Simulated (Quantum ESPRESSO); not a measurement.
Entries from a set of simulations; values are calculated unless marked as measured.

```cif
data_pbi2
_symmetry_space_group_name_H-M 'P-3m1'
_symmetry_Int_Tables_number 164
_cell_length_a 4.5550
_cell_length_b 4.5550
_cell_length_c 6.9770
_cell_angle_alpha 90.000
_cell_angle_beta 90.000
_cell_angle_gamma 120.000
_cell_volume 125.36
loop_
_atom_site_label
_atom_site_type_symbol
_atom_site_symmetry_multiplicity
_atom_site_Wyckoff_symbol
_atom_site_fract_x
_atom_site_fract_y
_atom_site_fract_z
_atom_site_occupancy
Pb1 Pb 1 a 0.00000 0.00000 0.00000 1
I1 I 2 d 0.66667 0.33333 0.73500 1
_calc_subject 'How PbI2 absorbs and reflects light'
_calc_method 'DFT, PBE, plane waves with norm-conserving potentials (PseudoDojo), scalar-relativistic, independent-particle optical response without local fields and without the non-local commutator (and 2 further levels or steps)'
_calc_program 'Quantum ESPRESSO 7.5'
_calc_settings_of_one_run 'response mesh 8×8×5, line width 0.4 eV, cutoff 70 Ry'
_calc_cost '4 runs, 10 min in all on 4 MPI ranks of Arm Neoverse V2, shared host (the runs of this entry)'
_calc_notes 'The mesh misses the corner K of the hexagonal zone, so gaps read from it can be too wide where band edges lie there. Excitons and phonon-assisted transitions are missing, and so are local fields; PBE gaps are as a rule too small, which pulls the onset down and ε∞ up, while the missing spin-orbit coupling works the other way with such heavy atoms. epsilon.x leaves out the commutator of the non-local potential, so its intensities are off, as a rule too high.'
_calc_electronic_dielectric_constant_eps_infinity_mean_over_x_y_and_z_by_symmetry_where_fewer_were_run_independent_particles '5.54'
_calc_main_peak_of_im_epsilon_first_axis '4.09 eV'
_calc_centre_of_weight_of_the_strongest_loss_peak_in_the_window_first_axis '15.1 eV'
```

[Machine, clock, banner and «Message from routine» lines are left out of the logs.]

[Logs are printed without paths, hosts, clocks, repeated set-up lines and the standing remarks that a program may print on its own settings, such as how far it seeks lower states.]

[Hosts, paths, dates, database ids (printed as entryN), source tags and the programs' standing remarks are cut or masked in the printed files.]
